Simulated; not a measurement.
# Collinear magnetic orders of Gd2CCl2

Wanted: the moments of Gd2CCl2 and the energy of each order that was tried.

Program: an electronic-structure code. Level of theory: PBEsol with U = 6 eV on Gd f; plane-wave spin-polarised DFT, collinear, default PAW files, self-consistent single point. Results are calculated unless marked as measured.

Most raw output is cut from this account.

In doubt: warnings of the run leave room for a lower electronic state (step 4), so energies may not be the lowest and differences between runs may mislead.

### Step 1. Set-up

Symmetry: P-3m1, No. 164, trigonal system. Conventional cell: a = 3.763 Å, b = 3.763 Å, c = 9.459 Å, α = 90.00°, β = 90.00°, γ = 120.00°. Nearest to Gd lie 3 C at 2.57 Å and 3 Cl at 2.81 Å. Nearest to C lie 6 Gd at 2.57 Å. Cl has 3 Gd at 2.81 Å nearest. Farther neighbours and most contacts between anions are not listed.

Coordinates:

```cif
data_structure
_symmetry_space_group_name_H-M 'P 1'
_symmetry_Int_Tables_number 1
_cell_length_a 3.7633
_cell_length_b 3.7633
_cell_length_c 9.4593
_cell_angle_alpha 90.000
_cell_angle_beta 90.000
_cell_angle_gamma 120.000
_cell_volume 116.02
loop_
_atom_site_label
_atom_site_type_symbol
_atom_site_fract_x
_atom_site_fract_y
_atom_site_fract_z
_atom_site_occupancy
Gd1 Gd 0.33333 0.66667 0.35475 1
Gd2 Gd 0.66667 0.33333 0.64525 1
C3 C 0.00000 0.00000 0.50000 1
Cl4 Cl 0.33333 0.66667 0.83430 1
Cl5 Cl 0.66667 0.33333 0.16570 1
```

### Step 2. Start 1: ferro ++

The density is converged from the given moments; the state reached depends on that start.

All moments start parallel, the simplest order.

input.yaml

```yaml
crystal:
  lattice:
    - [3.7633, 0.0, 0.0]
    - [-1.88165, 3.2591134021, 0.0]
    - [0.0, 0.0, 9.4593]
  atoms:
    - { symbol: Gd, position: [0.3333333333, 0.6666666667, 0.35475], spin: 7.0 }
    - { symbol: Gd, position: [0.6666666667, 0.3333333333, 0.64525], spin: 7.0 }
    - { symbol: C, position: [0.0, 0.0, 0.5] }
    - { symbol: Cl, position: [0.3333333333, 0.6666666667, 0.8343] }
    - { symbol: Cl, position: [0.6666666667, 0.3333333333, 0.1657] }
magnetization:
  spin_polarized: true
kpoints:
  mp_grid: { grid: [8, 8, 4] }
hamiltonian:
  xc: pbesol
  hubbard:
    sites: [{ species: Gd, l: f, u_eff: 6.0 }]
    projectors: ortho-atomic
scf:
  occupations: { method: fermi_dirac, width: 0.05 }
checkpoint:
  write: ground.run
  compress: false
  write_wavefunctions: false
  write_every: 100000
```

Run with:

```console
dft run input.yaml --threads 8 --pin off --max-ram 15360MiB --backend cpu --events-out ev --progress --plain --runs-dir out
```

Run time: 9 s. Hardware: 8 threads of Intel Xeon at 2.70GHz, shared host; peak memory 0.83 GiB.

Site moment by atom:

```tsv
atom	site moment (μB)
Gd1	6.95
Gd2	6.95
C3	-0.17
Cl4	-0.03
Cl5	-0.03
```

The run ends ferromagnetic, with moments up to 6.95 μB.

### Step 3. Order 2, typed as antiferro +−

Now an order with opposed moments, at the same cutoff and smearing.

input.yaml, as its differences from that of step 2:

```diff
@@ -7,3 +7,3 @@
     - { symbol: Gd, position: [0.3333333333, 0.6666666667, 0.35475], spin: 7.0 }
-    - { symbol: Gd, position: [0.6666666667, 0.3333333333, 0.64525], spin: 7.0 }
+    - { symbol: Gd, position: [0.6666666667, 0.3333333333, 0.64525], spin: -7.0 }
     - { symbol: C, position: [0.0, 0.0, 0.5] }
```

Wall time 12 s (8 threads); peak memory 0.76 GiB; 70 s of CPU time.

Site moment by atom:

```tsv
atom	site moment (μB)
Gd1	6.96
Gd2	-6.96
C3	0.00
Cl4	0.02
Cl5	-0.02
```

The run ends antiferromagnetic, with moments up to 6.96 μB, 0.678 meV an atom below the first run in free energy.

### Step 4. Order 3, typed as antiferro q=(0,1/2,0) +−−+

Wavevectors q are in fractions of the reciprocal vectors of the first cell as typed.

The cell is doubled to 10 atoms to hold this order.

input.yaml, the sections that differ from step 3:

```yaml
crystal:
  lattice:
    - [3.7633, 0.0, 0.0]
    - [-3.7633, 6.5182268042, 0.0]
    - [0.0, 0.0, 9.4593]
  atoms:
    - { symbol: Gd, position: [0.3333333333, 0.3333333334, 0.35475], spin: 7.0 }
    - { symbol: Gd, position: [0.3333333333, 0.8333333333, 0.35475], spin: -7.0 }
    - { symbol: Gd, position: [0.6666666667, 0.1666666666, 0.64525], spin: -7.0 }
    - { symbol: Gd, position: [0.6666666667, 0.6666666666, 0.64525], spin: 7.0 }
    - { symbol: C, position: [0.0, 0.0, 0.5] }
    - { symbol: C, position: [0.0, 0.5, 0.5] }
    - { symbol: Cl, position: [0.3333333333, 0.3333333334, 0.8343] }
    - { symbol: Cl, position: [0.3333333333, 0.8333333333, 0.8343] }
    - { symbol: Cl, position: [0.6666666667, 0.1666666666, 0.1657] }
    - { symbol: Cl, position: [0.6666666667, 0.6666666666, 0.1657] }
kpoints:
  mp_grid: { grid: [8, 4, 4] }
# magnetization, hamiltonian, scf, checkpoint: as in step 3
```

Wall time 78 s (8 threads); peak memory 2.1 GiB; 8.7 min of CPU time.

Site moment by atom:

```tsv
atom	site moment (μB)
Gd1	6.95
Gd2	-6.95
Gd3	-6.95
Gd4	6.95
C5	0.05
C6	-0.05
Cl7	0.01
Cl8	-0.01
Cl9	-0.01
Cl10	0.01
```

The run ends antiferromagnetic, with moments up to 6.95 μB, 0.411 meV an atom above the first run in free energy.

### Step 5. Start 4: antiferro q=(0,1/2,0) +−+−

The cell is doubled to 10 atoms to hold this order.

input.yaml, as its differences from that of step 4:

```diff
@@ -8,4 +8,4 @@
     - { symbol: Gd, position: [0.3333333333, 0.8333333333, 0.35475], spin: -7.0 }
-    - { symbol: Gd, position: [0.6666666667, 0.1666666666, 0.64525], spin: -7.0 }
-    - { symbol: Gd, position: [0.6666666667, 0.6666666666, 0.64525], spin: 7.0 }
+    - { symbol: Gd, position: [0.6666666667, 0.1666666666, 0.64525], spin: 7.0 }
+    - { symbol: Gd, position: [0.6666666667, 0.6666666666, 0.64525], spin: -7.0 }
     - { symbol: C, position: [0.0, 0.0, 0.5] }
```

Elapsed: 77 s, on 8 threads; peak memory 2.1 GiB.

The run ends antiferromagnetic, with moments up to 6.96 μB, 1.33 meV an atom below the first run in free energy.

### Step 6. Ranking

Lowest of the starts tried; no proof of the ground state. Ranking, by row:

```tsv
typed order	final state	order kept	energy over the lowest (meV an atom)	energy (meV a magnetic atom)	largest moment (μB)	net moment (μB a cell)	atoms
antiferro q=(0,1/2,0) +-+-	antiferromagnetic	yes	0	0	6.963	0	10
antiferro +-	antiferromagnetic	yes	0.653	1.634	6.961	0	5
ferro ++	ferromagnetic	yes	1.331	3.328	6.949	14	5
antiferro q=(0,1/2,0) +--+	antiferromagnetic	yes	1.742	4.356	6.954	0	10
```

### Step 7. Check by the couplings

Couplings from a run on the lowest state (constrained moments), the nearest shells, then any above a tenth of the largest J:

```tsv
pair	distance (Å)	mean J (meV)	range within the shell (meV)
Gd–Gd	3.50	0.351	0.053
Gd–Gd	3.76	-0.0108	0.040
Gd–Gd	5.14	-0.573	0
Gd–Gd	6.37	0.0198	0
Gd–Gd	6.52	-0.00557	0
Gd–Gd	7.05	-1.4e-4	0
Gd–Gd	7.53	-0.0197	0
Gd–Gd	8.00	-4.2e-4	0
```

With E = −Σ J e·e over ordered pairs, summed pair by pair out to 11.21 Å, the orders cost (meV a magnetic atom):

```tsv
typed order	self-consistent	from the couplings
antiferro q=(0,1/2,0) +-+-	0.0	0.0
antiferro +-	1.6	1.6
ferro ++	3.3	3.1
antiferro q=(0,1/2,0) +--+	4.4	4.3
```

### Step 8. What came out

| Property | Result |
| --- | --- |
| lowest state found | antiferromagnetic (typed antiferro q=(0,1/2,0) +−+−) |
| largest site moment in that state | 6.96 μB |
| net moment a cell in that state | 0 μB |
| next state | antiferromagnetic, 1.63 meV a magnetic atom higher |

**Reading.** Of the runs that finished, the antiferromagnetic state from the start «antiferro q=(0,1/2,0) +−+−» lies lowest, with moments up to 6.96 μB, 1.6 meV a magnetic atom below the next, another antiferromagnetic state. The two lowest states lie so close that the mesh, the functional or spin–orbit coupling could swap them. The moments on Gd change by no more than 1 % between the orders, so they keep their size. The couplings rank the orders as the self-consistent runs do; the largest miss is 0.191 meV, on an order at 3.33 meV.

To bear in mind: Only 4 distinct collinear end states were compared; further patterns, canted and longer-period orders are not in the ranking. The cell is a database entry; whether it is the phase that this substance takes at low temperature was not checked, so the results belong to this structure alone. The 4f shell is half filled, so it carries no orbital moment to first order.

[Logs and program files are shortened in this print: banners, set-up blocks, solver, clock and traceback lines can be left out without a mark of their own.]

[Logs are printed without paths, hosts, clocks, repeated set-up lines and the standing remarks that a program may print on its own settings, such as how far it seeks lower states.]

[Hosts, paths, dates, database ids (printed as entryN), source tags and the programs' standing remarks are cut or masked in the printed files.]

[Where a cell is said to come from a database of computed structures, the database is the Materials Project.]
